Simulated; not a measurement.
## MgB2 (P6/mmm): phonons and vibrational spectra

Wanted: phonon frequencies of MgB2 (P6/mmm) and what follows from them.

Main program and level: unnamed code; DFT PBEsol, scalar-relativistic, plane waves, PAW.

**Measured values to reproduce.**

For MgB2, hexagonal AlB2-type (crystal grown from 11B powder in Mg flux, 300 K), “Electronic structure of single-crystalline MgxAl1-xB2 probed by x-ray diffraction multipole refinements and polarization-dependent x-ray absorption spectroscopy” (2012, arxiv:1208.1684) gives, by single-crystal x-ray diffraction: lattice constant a 3.085 ± 0.001 Å; lattice constant c 3.522 ± 0.001 Å.

For MgB2, hexagonal AlB2-type (undoped polycrystal, direct reaction of elements, 1-2 micron grains), “Effect of Al doping on the optical phonon spectrum in Mg(1-x)Al(x)B(2)” (2001, arxiv:cond-mat/0106356) gives, by micro-Raman, 632.8 nm: Raman mode (E2g in-plane boron stretching (nu2), damped harmonic oscillator fit) 605 ± 10 cm⁻¹ [Peak frequency from a damped harmonic oscillator fit after modelling a large background …].

**1. The starting structure**

The structure is hexagonal, space group P6/mmm (No. 191). Conventional cell: a = 3.085 Å, b = 3.085 Å, c = 3.523 Å, α = 90.00°, β = 90.00°, γ = 120.00°. Nearest to Mg lie 12 B at 2.51 Å. B has 3 B at 1.78 Å and 6 Mg at 2.51 Å nearest. Farther neighbours are not listed.

**2. Relaxation**

Harmonic phonons are second derivatives at a point where the forces vanish, and they are wanted at zero stress, so atoms and cell are relaxed first.

The input, input.yaml:

```yaml
crystal:
  lattice:
    - [3.085, 0.0, 0.0]
    - [-1.5425, 2.6716883707, 0.0]
    - [0.0, 0.0, 3.523]
  atoms:
    - { symbol: Mg, position: [0.0, 0.0, 0.0] }
    - { symbol: B, position: [0.3333333333, 0.6666666667, 0.5] }
    - { symbol: B, position: [0.6666666667, 0.3333333333, 0.5] }
kpoints:
  mp_grid: { grid: [15, 15, 12] }
hamiltonian:
  xc: pbesol
scf:
  occupations: { method: gaussian, width: 0.1 }
output:
  forces: true
  stress: true
  eigenvalues: true
  write_density: true
  write_potential: true
  elf: true
  volumetric_format: npy
relax:
  adjacent_minimum: "off"
  f_tol: 0.005
  max_steps: 80
  cell: { stress_tol: 0.05 }
```

On the command line:

```
$ dft run input.yaml --threads 4 --pin off --max-ram 7168MiB --backend cpu --events-out ev --progress --plain --runs-dir out
```

Numbers of over 12 decimals in the logs are rounded to 6 here.

Log:

```text
Engine: dft, aarch64-unknown-linux-gnu
Pseudopotentials: kind: paw
Pseudopotential: Mg, paw, valence charge 10, recommended cutoff 420 eV (normal), Mg.paw
Pseudopotential: B, paw, valence charge 3, recommended cutoff 420 eV (normal), B.paw
Functional definition: PBEsol
  exchange = pbesol_x
  correlation = pbesol_c
Crystal: 3 atoms, lattice volume = 29.037 Å³
Basis set: ecut = 420 eV, 563 PW (Γ), exchange–correlation on 48×48×48 points (8 copies of the dense FFT grid, shifted against one another)
Bands: 12, of which v1, the nominal top of the filled ones, is band 8 counted from 1 (7 counted from 0)
Symmetry: 24 space group operations
Space group: P6/mmm (ITA 191), of the structure as read, at distance tolerance 3.1e-5 Å
k-points: 189 of 2700
Non-local potential: Mg, projectors of the file, l = 0: 3, l = 1: 2, l = 2: 1
Non-local potential: B, projectors of the file, l = 0: 2, l = 1: 2, l = 2: 1
PAW form: soft (Blöchl's): semilocal exchange-correlation on the pseudo side does not see the compensation charge
PAW frozen core: Mg, regenerated for the run's functional, and the local potential with it (the file was generated under x = pbe(κ = 0.804, μ = 0.219515), c = pbe(β = 0.066725))
PAW frozen core: B, regenerated for the run's functional, and the local potential with it (the file was generated under x = pbe(κ = 0.804, μ = 0.219515), c = pbe(β = 0.066725))
PAW one-centre angular grid: Mg, 110 points (default); XC on 64 Gauss nodes
PAW one-centre angular grid: B, 110 points (default); XC on 64 Gauss nodes
Initial density: superposition of atomic densities (neutral atoms: chi_scale 0, normalization atom), corrected by the library's trained network
Initial wavefunctions: pseudopotential atomic-orbital guess
Functional: x = pbesol(κ = 0.804, μ = 0.123457), c = pbesol(β = 0.046)
SCF iter   1: F=—  HF=-2217.786593 eV  |F-HF|=—  |Δ(HF+E_count)|=         —  Δρ=3.94e-3  dr2=6.02e-3  ethr=1.77e-3  ⟨swp⟩=5.0  Hψ=11982  notcnv=0
preconditioner: auto → none  [metal: Δε(μ)=0.020 eV  Ē_g=11.102 eV  σ=0.100 eV  W_gap=0.11  n_scr=8 (ndim 8)  ℏωp=19.5 eV  f_vac=0.000  D(μ)=0.90/eV (n_scr^D=8)  sad-step TF]
SCF iter   2: F=—  HF=-2217.785687 eV  |F-HF|=—  |Δ(HF+E_count)|=   9.06e-4  Δρ=2.24e-3  dr2=2.13e-3  ethr=3.76e-5  ⟨swp⟩=1.7  Hψ=4089  notcnv=0
SCF iter   3: F=—  HF=-2217.785023 eV  |F-HF|=—  |Δ(HF+E_count)|=   6.64e-4  Δρ=3.42e-4  dr2=3.09e-5  ethr=1.33e-5  ⟨swp⟩=2.5  Hψ=3295  notcnv=0
SCF iter   4: F=—  HF=-2217.785028 eV  |F-HF|=—  |Δ(HF+E_count)|=   5.22e-6  Δρ=8.44e-5  dr2=2.07e-6  ethr=1.93e-7  ⟨swp⟩=2.0  Hψ=3628  notcnv=0
SCF iter   5: F=—  HF=-2217.785027 eV  |F-HF|=—  |Δ(HF+E_count)|=   9.55e-7  Δρ=1.43e-5  dr2=1.16e-7  ethr=1.29e-8  ⟨swp⟩=2.6  Hψ=3901  notcnv=0
SCF iter   6: F=-2217.785027 eV  HF=-2217.785027 eV  |F-HF|=2.70e-9  |Δ(HF+E_count)|=   3.21e-8  Δρ=3.80e-6  dr2=2.07e-9  ethr=6.25e-10  ⟨swp⟩=7.7  Hψ=11760  notcnv=0
SCF 1 converged in 6 iterations: F = -2217.785027 eV  dr2 = 2.07e-9
  greatest PAW one-centre occupation: 1.000 electrons in one spin orbital (limit 2), on the Mg atom at site 0 (counted from 0), in its partial waves of l = 0
relax step   1: F+E_penalty+E_count = -2217.78502732 eV  Δ(F+E_penalty+E_count) = +0.000e0 eV  max|allowed force component| = 1.974e-16 eV/Å  Δτ_max = 0.0000 Å  P = -3.152 GPa  Ω = 29.037 Å³  (6 SCF iters, dr2 threshold 1.00e-7 eV, accepted)
Crystal: 3 atoms, lattice volume = 28.646 Å³
Initial density: handed on by an earlier stage of this run
Initial wavefunctions: those handed on with the density
iter 1 solved again at ethr=1.15e-5 eV; its pass at ethr=3.10e-3 eV (dr2=1.84e-3 eV) is discarded
SCF iter   1: F=—  HF=-2217.791461 eV  |F-HF|=—  |Δ(HF+E_count)|=         —  Δρ=1.87e-3  dr2=1.83e-3  ethr=1.15e-5  ⟨swp⟩=2.0  Hψ=13572  notcnv=0
preconditioner: auto → none  [metal: Δε(μ)=0.018 eV  Ē_g=11.236 eV  σ=0.100 eV  W_gap=0.10  n_scr=8 (ndim 8)  ℏωp=19.6 eV  f_vac=0.000  D(μ)=0.83/eV (n_scr^D=2)]
SCF iter   2: F=—  HF=-2217.790828 eV  |F-HF|=—  |Δ(HF+E_count)|=   6.33e-4  Δρ=2.62e-4  dr2=2.99e-5  ethr=1.14e-5  ⟨swp⟩=2.0  Hψ=2848  notcnv=0
SCF iter   3: F=—  HF=-2217.790834 eV  |F-HF|=—  |Δ(HF+E_count)|=   5.81e-6  Δρ=1.16e-4  dr2=2.76e-6  ethr=1.87e-7  ⟨swp⟩=2.2  Hψ=2966  notcnv=0
SCF iter   4: F=-2217.790832 eV  HF=-2217.790832 eV  |F-HF|=2.38e-8  |Δ(HF+E_count)|=   1.10e-6  Δρ=1.55e-5  dr2=3.29e-8  ethr=1.87e-9  ⟨swp⟩=9.5  Hψ=16345  notcnv=0
SCF 2 converged in 4 iterations: F = -2217.790832 eV  dr2 = 3.29e-8
  Residual-converged pass: ⟨swp⟩=1.0  Hψ=3025  notcnv=0  max |occ|·‖R‖ = 7.0e-9 eV (tolerance 1.0e-8 eV)  dr2=3.29e-8  dr2_onsite=8.70e-8  max |Δocc| = 5.7e-11
relax step   2: F+E_penalty+E_count = -2217.79083244 eV  Δ(F+E_penalty+E_count) = -5.805e-3 eV  max|allowed force component| = 1.480e-16 eV/Å  Δτ_max = 0.0000 Å  P = -1.069 GPa  Ω = 28.646 Å³  energy of the carried Pulay correction = +4.116e-4 eV  (4 SCF iters, dr2 threshold 3.00e-7 eV, accepted)
Crystal: 3 atoms, lattice volume = 28.449 Å³
iter 1 solved again at ethr=3.06e-6 eV; its pass at ethr=3.10e-3 eV (dr2=4.89e-4 eV) is discarded
SCF iter   1: F=—  HF=-2217.791865 eV  |F-HF|=—  |Δ(HF+E_count)|=         —  Δρ=9.72e-4  dr2=4.86e-4  ethr=3.06e-6  ⟨swp⟩=2.0  Hψ=13327  notcnv=0
preconditioner: auto → none  [metal: Δε(μ)=0.020 eV  Ē_g=11.283 eV  σ=0.100 eV  W_gap=0.11  n_scr=8 (ndim 8)  ℏωp=19.7 eV  f_vac=0.000  D(μ)=0.81/eV (n_scr^D=2)]
SCF iter   2: F=—  HF=-2217.791697 eV  |F-HF|=—  |Δ(HF+E_count)|=   1.68e-4  Δρ=1.40e-4  dr2=8.02e-6  ethr=3.04e-6  ⟨swp⟩=2.0  Hψ=2848  notcnv=0
SCF iter   3: F=—  HF=-2217.791710 eV  |F-HF|=—  |Δ(HF+E_count)|=   1.29e-5  Δρ=6.32e-5  dr2=7.83e-7  ethr=1.87e-9  ⟨swp⟩=10.1  Hψ=18101  notcnv=0
SCF iter   4: F=-2217.791710 eV  HF=-2217.791710 eV  |F-HF|=2.96e-9  |Δ(HF+E_count)|=   2.89e-7  Δρ=8.89e-6  dr2=1.07e-8  ethr=1.87e-9  ⟨swp⟩=8.6  Hψ=14944  notcnv=0
SCF 3 converged in 4 iterations: F = -2217.791710 eV  dr2 = 1.07e-8
relax step   3: F+E_penalty+E_count = -2217.79170987 eV  Δ(F+E_penalty+E_count) = -8.774e-4 eV  max|allowed force component| = 1.018e-16 eV/Å  Δτ_max = 0.0000 Å  P = +0.030 GPa  Ω = 28.449 Å³  energy of the carried Pulay correction = +6.206e-4 eV  (4 SCF iters, dr2 threshold 3.00e-7 eV, accepted)
Initial wavefunctions: pseudopotential atomic-orbital guess (no wavefunctions were taken with the density)
iter 1 solved again at ethr=3.76e-8 eV; its pass at ethr=3.10e-3 eV (dr2=6.02e-6 eV) is discarded
SCF iter   1: F=—  HF=-2217.791110 eV  |F-HF|=—  |Δ(HF+E_count)|=         —  Δρ=4.76e-5  dr2=7.75e-8  ethr=3.76e-8  ⟨swp⟩=3.5  Hψ=18752  notcnv=0
preconditioner: auto → none  [metal: Δε(μ)=0.010 eV  Ē_g=11.275 eV  σ=0.100 eV  W_gap=0.06  n_scr=8 (ndim 8)  ℏωp=19.7 eV  f_vac=0.000  D(μ)=0.82/eV (n_scr^D=2)]
SCF iter   2: F=—  HF=-2217.791126 eV  |F-HF|=—  |Δ(HF+E_count)|=   1.66e-5  Δρ=2.40e-5  dr2=1.95e-8  ethr=4.84e-10  ⟨swp⟩=2.4  Hψ=3599  notcnv=0
SCF iter   3: F=—  HF=-2217.791126 eV  |F-HF|=—  |Δ(HF+E_count)|=   4.66e-8  Δρ=2.11e-6  dr2=1.68e-9  ethr=1.22e-10  ⟨swp⟩=2.3  Hψ=3018  notcnv=0
SCF iter   4: F=-2217.791126 eV  HF=-2217.791126 eV  |F-HF|=5.00e-12  |Δ(HF+E_count)|=  4.39e-10  Δρ=3.16e-7  dr2=8.17e-12  ethr=1.00e-12  ⟨swp⟩=4.7  Hψ=10573  notcnv=0
SCF 4 converged in 4 iterations: F = -2217.791126 eV  dr2 = 8.17e-12
relax step   4: F+E_penalty+E_count = -2217.79112639 eV  Δ(F+E_penalty+E_count) = +5.835e-4 eV  max|allowed force component| = 9.252e-17 eV/Å  Δτ_max = 0.0000 Å  P = +0.007 GPa  Ω = 28.449 Å³  stress off target by 1.32e-2 GPa  SCF on the basis re-selected at this cell (its energy is not comparable with the rows above)  (4 SCF iters)
basis re-selected at this cell: Δ(F+E_penalty+E_count) = +5.835e-4 eV, ΔP = -0.023 GPa vs the last step (what re-selecting the basis moved, of the pressure what is left beyond the Pulay correction that the steps carried, after the strain that the cell walked since its last selection, with what the two solves' SCF thresholds leave and, on support functions, any second-order correction that the steps lacked; it is no m [...]
SCF converged after 4 iterations
Free energy (F): -2217.791126 eV
Harris-Foulkes:  -2217.791126 eV  (|F-HF|=5.00e-12)
Internal energy: -2217.787036 eV  (E = F + TS)
E sigma→0 (E₀):  -2217.789081 eV
Entropy (-TS):   -0.004090 eV (-1.363 meV/atom)
Fermi energy:    9.385657 eV
--- Per-component energies (eV) ---
  E_band       = -288.810583
  E_kinetic    = 174.573897
  E_local      = -1512.002844  (includes V_loc(G=0)·N_el)
  E_nonlocal   = 118.787077
  E_hartree    = 537.825197
  E_xc         = -93.894860
  E_vxc        = -115.068989  (∫ρ·V_xc dr)
  E_paw        = -431.443902  (= ΣΔE_a)
  E_vpaw       = -30.750116  (= ΣTr[D̂ρ^β])
  E_aug_tail   = -0.000012  (compensation charges beyond the density's cutoff)
  E_ewald      = -1011.719873
  E_core_change = 0.088284  (= ΣΔE_core)
  E_smearing   = -0.004090  (= −TS)
  E_closure    = -0.000000  (closes the sum)
  Σ components = -2217.791126   (vs F -2217.791126, Δ=0.00e0)
--- Forces (eV/Å), atoms counted from 1 ---
  atom   1  Mg    -0.00000000     0.00000000     0.00000000
  atom   2  B      0.00000000     0.00000000     0.00000000
  atom   3  B      0.00000000    -0.00000000     0.00000000
  max |Σ_I F_I| component: 3.70e-17 eV/Å
--- Stress (GPa, compression-positive) ---
        0.013153      -0.000000       0.000000
       -0.000000       0.013153       0.000000
        0.000000       0.000000      -0.004608
  P = ⅓ Tr σ = 0.0072 GPa (0.072 kbar)
--- Band table (eV; the first three rows and the last of 189) ---
  k-point 0: bands = [... 4 lower, -3.1324, 6.3978, 9.7927, 9.7927, 11.0266, 15.7785, 15.7785, 17.7510]
  k-point 1: bands = [... 4 lower, -3.0709, 5.9065, 9.8166, 9.8166, 11.6596, 15.7985, 15.7985, 17.7312]
  k-point 2: bands = [... 4 lower, -2.8913, 4.8817, 9.8824, 9.8824, 13.1077, 15.8539, 15.8539, 17.6782]
  k-point 188: bands = [... 4 lower, 3.0265, 3.0265, 4.1184, 7.3487, 7.3487, 13.0034, 21.1329, 21.5271]
--- Relaxed structure (3 steps of the walk, 3 accepted, 1 SCFs on fresh bases) ---
  F+E_penalty+E_count = -2217.79112639 eV   max|allowed force component| = 9.252e-17 eV/Å   (the final SCF, on the basis selected at the relaxed cell)
  cell:  # Å, volume = 28.4495 Å³
    - [3.061691, 0.0, 0.0]
    - [-1.530846, 2.651502, 0.0]
    - [0.0, 0.0, 3.504456]
  atoms:
    - { symbol: Mg, position: [0, 0, 0.0] }
    - { symbol: B, position: [0.333333, 0.666667, 0.500000] }
    - { symbol: B, position: [0.666667, 0.333333, 0.500000] }
```

It took 3.8 s on 4 threads of Arm Neoverse V2, shared host; peak memory 0.36 GiB.

The steps of the relaxation:

| step | energy less that of the first step (eV) | largest force component (eV/Å) | pressure (GPa) | volume (Å³) |
| --- | --- | --- | --- | --- |
| 1 | 0.0000 | 0.0000 | -3.15 | 29.04 |
| 2 | -0.0058 | 0.0000 | -1.07 | 28.65 |
| 3 | -0.0067 | 0.0000 | 0.03 | 28.45 |
| 4* | -0.0061 | 0.0000 | 0.01 | 28.45 |

Relaxation steps marked * repeat the geometry before them on a plane-wave basis chosen anew for their cell, so energy and pressure can jump there.

Forces are held to the 24 operations that the run works with; a distortion that breaks them can't arise in this run.

| conventional cell, symmetrised | before | after | change |
| --- | --- | --- | --- |
| a (Å) | 3.085 | 3.062 | -0.8 % |
| b (Å) | 3.085 | 3.062 | -0.8 % |
| c (Å) | 3.523 | 3.504 | -0.5 % |
| volume (Å³/atom) | 9.68 | 9.48 | -2.0 % |

The relaxed structure:

```
Mg B
1.0
     3.06169    0.00000    0.00000
    -1.53085    2.65150    0.00000
     0.00000    0.00000    3.50446
Mg B
1 2
Direct
  0.00000 0.00000 0.00000
  0.33333 0.66667 0.50000
  0.66667 0.33333 0.50000
```

Numbers from this step:

* pressure: 0.007233 GPa
* volume per atom: 9.483 Å³
* gap on the k-mesh: 0 eV

Electrostatic potential energy in the ab plane at fractional z = 0.500, with atoms of B within 0.2 Å of it. With pseudopotentials it is smooth inside the atoms' cores, unlike the true potential.

Values in eV, 16 rows by 16 columns:
```
 12  12  11  10   8   6   2  -2  -2   2   6   8  10  11  12  12
 12  11  10   8   4  -5 -15 -19 -15  -5   4   8  10  11  12  12
 11  10   8   3 -11 -28 -38 -38 -28 -11   3   8  10  11  11  11
 10   8   4 -11 -33 -48 -52 -48 -33 -11   4   8  10  10  10  10
  8   6  -5 -28 -48 -52 -52 -48 -28  -5   6   8   8   8   8   8
  6   2 -15 -38 -52 -52 -52 -38 -15   2   6   6   4   3   4   6
  4  -2 -19 -38 -48 -48 -38 -19  -2   4   2  -5 -11 -11  -5   2
  3  -2 -15 -28 -33 -28 -15  -2   3  -2 -15 -28 -33 -28 -15  -2
  4   2  -5 -11 -11  -5   2   4  -2 -19 -38 -48 -48 -38 -19  -2
  6   6   4   3   4   6   6   2 -15 -38 -52 -52 -52 -38 -15   2
  8   8   8   8   8   8   6  -5 -28 -48 -52 -52 -48 -28  -5   6
 10  10  10  10  10   8   4 -11 -33 -48 -52 -48 -33 -11   4   8
 11  11  11  11  10   8   3 -11 -28 -38 -38 -28 -11   3   8  10
 12  12  12  11  10   8   4  -5 -15 -19 -15  -5   4   8  10  11
 12  12  12  11  10   8   6   2  -2  -2   2   6   8  10  11  12
 12  12  12  11  10   8   6   4   3   4   6   8  10  11  12  12
```
Columns run along a (3.1 Å; values clipped at the 3rd and 97th percentile), rows up along b (3.1 Å). Atoms in or near the plane, at fractional coordinates: B at (0.33, 0.67), B at (0.67, 0.33).

ELF in the ab plane at fractional z = 0.500, with atoms of B within 0.2 Å of it. It is the smooth field of the valence electrons, not physical close to the nuclei.

Values, 16 rows by 16 columns:
```
0.08 0.14 0.25 0.43 0.62 0.76 0.85 0.88 0.89 0.85 0.76 0.62 0.44 0.25 0.14 0.08
0.16 0.25 0.40 0.54 0.64 0.71 0.74 0.76 0.74 0.70 0.64 0.54 0.40 0.25 0.16 0.14
0.32 0.43 0.54 0.58 0.53 0.43 0.35 0.36 0.44 0.53 0.58 0.54 0.44 0.32 0.25 0.25
0.53 0.62 0.64 0.53 0.28 0.08 0.02 0.07 0.28 0.53 0.64 0.62 0.53 0.44 0.40 0.44
0.72 0.76 0.71 0.43 0.08 0.00 0.01 0.08 0.43 0.71 0.76 0.72 0.62 0.54 0.54 0.62
0.84 0.85 0.74 0.35 0.02 0.01 0.02 0.36 0.74 0.85 0.84 0.76 0.64 0.58 0.64 0.76
0.90 0.88 0.76 0.36 0.07 0.08 0.36 0.76 0.89 0.90 0.85 0.71 0.53 0.53 0.70 0.85
0.91 0.89 0.74 0.44 0.28 0.43 0.74 0.89 0.91 0.89 0.74 0.43 0.28 0.44 0.74 0.89
0.90 0.85 0.70 0.53 0.53 0.71 0.85 0.90 0.89 0.76 0.36 0.08 0.07 0.36 0.76 0.88
0.84 0.76 0.64 0.58 0.64 0.76 0.84 0.85 0.74 0.36 0.02 0.01 0.02 0.35 0.74 0.85
0.72 0.62 0.54 0.54 0.62 0.72 0.76 0.71 0.43 0.08 0.01 0.00 0.08 0.43 0.71 0.76
0.53 0.44 0.40 0.44 0.53 0.62 0.64 0.53 0.28 0.07 0.02 0.08 0.28 0.53 0.64 0.62
0.32 0.25 0.25 0.32 0.44 0.54 0.58 0.53 0.44 0.36 0.35 0.43 0.53 0.58 0.54 0.43
0.16 0.14 0.16 0.25 0.40 0.54 0.64 0.70 0.74 0.76 0.74 0.71 0.64 0.54 0.40 0.25
0.08 0.08 0.14 0.25 0.44 0.62 0.76 0.85 0.89 0.88 0.85 0.76 0.62 0.43 0.25 0.14
0.06 0.08 0.16 0.32 0.53 0.72 0.84 0.90 0.91 0.90 0.84 0.72 0.53 0.32 0.16 0.08
```
Columns run along a (3.1 Å), rows up along b (3.1 Å). Atoms in or near the plane, at fractional coordinates: B at (0.33, 0.67), B at (0.67, 0.33).

Valence density in the ab plane at fractional z = 0.500, with atoms of B within 0.2 Å of it. It is the smooth field of the valence electrons, not physical close to the nuclei.

Values in e/Å³, 16 rows by 16 columns:
```
0.12 0.14 0.19 0.28 0.40 0.56 0.73 0.84 0.84 0.73 0.56 0.40 0.28 0.19 0.14 0.12
0.16 0.19 0.26 0.37 0.52 0.69 0.83 0.89 0.83 0.69 0.52 0.37 0.26 0.19 0.16 0.14
0.22 0.28 0.37 0.50 0.66 0.76 0.78 0.78 0.76 0.66 0.50 0.37 0.28 0.22 0.19 0.19
0.32 0.40 0.52 0.66 0.71 0.59 0.50 0.59 0.71 0.66 0.52 0.40 0.32 0.28 0.26 0.28
0.46 0.56 0.69 0.76 0.59 0.30 0.30 0.59 0.76 0.69 0.56 0.46 0.40 0.37 0.37 0.40
0.63 0.73 0.83 0.78 0.50 0.30 0.50 0.78 0.83 0.73 0.63 0.56 0.52 0.50 0.52 0.56
0.77 0.84 0.89 0.78 0.59 0.59 0.78 0.89 0.84 0.77 0.73 0.69 0.66 0.66 0.69 0.73
0.83 0.84 0.83 0.76 0.71 0.76 0.83 0.84 0.83 0.84 0.83 0.76 0.71 0.76 0.83 0.84
0.77 0.73 0.69 0.66 0.66 0.69 0.73 0.77 0.84 0.89 0.78 0.59 0.59 0.78 0.89 0.84
0.63 0.56 0.52 0.50 0.52 0.56 0.63 0.73 0.83 0.78 0.50 0.30 0.50 0.78 0.83 0.73
0.46 0.40 0.37 0.37 0.40 0.46 0.56 0.69 0.76 0.59 0.30 0.30 0.59 0.76 0.69 0.56
0.32 0.28 0.26 0.28 0.32 0.40 0.52 0.66 0.71 0.59 0.50 0.59 0.71 0.66 0.52 0.40
0.22 0.19 0.19 0.22 0.28 0.37 0.50 0.66 0.76 0.78 0.78 0.76 0.66 0.50 0.37 0.28
0.16 0.14 0.16 0.19 0.26 0.37 0.52 0.69 0.83 0.89 0.83 0.69 0.52 0.37 0.26 0.19
0.12 0.12 0.14 0.19 0.28 0.40 0.56 0.73 0.84 0.84 0.73 0.56 0.40 0.28 0.19 0.14
0.11 0.12 0.16 0.22 0.32 0.46 0.63 0.77 0.83 0.77 0.63 0.46 0.32 0.22 0.16 0.12
```
Columns run along a (3.1 Å), rows up along b (3.1 Å). Atoms in or near the plane, at fractional coordinates: B at (0.33, 0.67), B at (0.67, 0.33).

In this step the volume went from 9.68 to 9.48 Å³/atom.

**3. Relaxing to small forces for the phonons**

Phonons need a cell at rest on their own settings, so the relaxation is repeated with tight tolerances on forces and stress on the k mesh and occupations of the first response run.

The input, input.yaml:

```yaml
crystal:
  lattice:
    - [3.0616910665, 0.0, 0.0]
    - [-1.5308455332, 2.6515022421, 0.0]
    - [0.0, 0.0, 3.5044561835]
  atoms:
    - { symbol: Mg, position: [0.0, 0.0, 0.0] }
    - { symbol: B, position: [0.3333333333, 0.6666666667, 0.5] }
    - { symbol: B, position: [0.6666666667, 0.3333333333, 0.5] }
kpoints:
  mp_grid: { grid: [15, 15, 12] }
hamiltonian:
  xc: pbesol
scf:
  occupations: { method: methfessel_paxton, width: 0.15 }
output:
  forces: true
  stress: true
  eigenvalues: true
relax:
  adjacent_minimum: "off"
  f_tol: 0.001
  max_steps: 60
  cell: { stress_tol: 0.01 }
```

Log:

```text
[...]
Crystal: 3 atoms, lattice volume = 28.449 Å³
Basis set: ecut = 420 eV, 563 PW (Γ), exchange–correlation on 48×48×48 points (8 copies of the dense FFT grid, shifted against one another)
Bands: 12, of which v1, the nominal top of the filled ones, is band 8 counted from 1 (7 counted from 0)
Symmetry: 24 space group operations
[...]
k-points: 189 of 2700
[...]
--- Relaxed structure (2 steps of the walk, 2 accepted, 1 SCFs on fresh bases) ---
[...]
cell:  # Å, volume = 28.4506 Å³
    - [3.061631, -2.8866962394897837e-11, 0.0]
    - [-1.530815, 2.651450, 0.0]
    - [0.0, 0.0, 3.504739]
  atoms:
    - { symbol: Mg, position: [0, 0, 0.0] }
    - { symbol: B, position: [0.333333, 0.666667, 0.500000] }
    - { symbol: B, position: [0.666667, 0.333333, 0.500000] }
[key lines of the parts left out:]
SCF converged after 5 iterations
Free energy (F): -2217.789303 eV
Fermi energy:    9.385490 eV
P = ⅓ Tr σ = -0.0003 GPa (-0.003 kbar)
```

It took 2.5 s on 4 threads; peak memory 0.36 GiB; 8.8 s of CPU time.

Little changed from the start: no atom moved by 0.005 Å and no cell edge by 0.1 %.

Numbers from this step:

| Property | Result |
| --- | --- |
| pressure | -2.82e-4 GPa |
| volume per atom | 9.484 Å³ |

The forces vanish by symmetry and the pressure is 0.000 GPa, within the tolerances set. The cell now holds 9.48 Å³/atom.

(Continued in part 2 of 2.)

[Logs are printed without paths, hosts, clocks, repeated set-up lines and the standing remarks that a program may print on its own settings, such as how far it seeks lower states.]

[Hosts, paths, dates, database ids (printed as entryN), source tags and the programs' standing remarks are cut or masked in the printed files.]
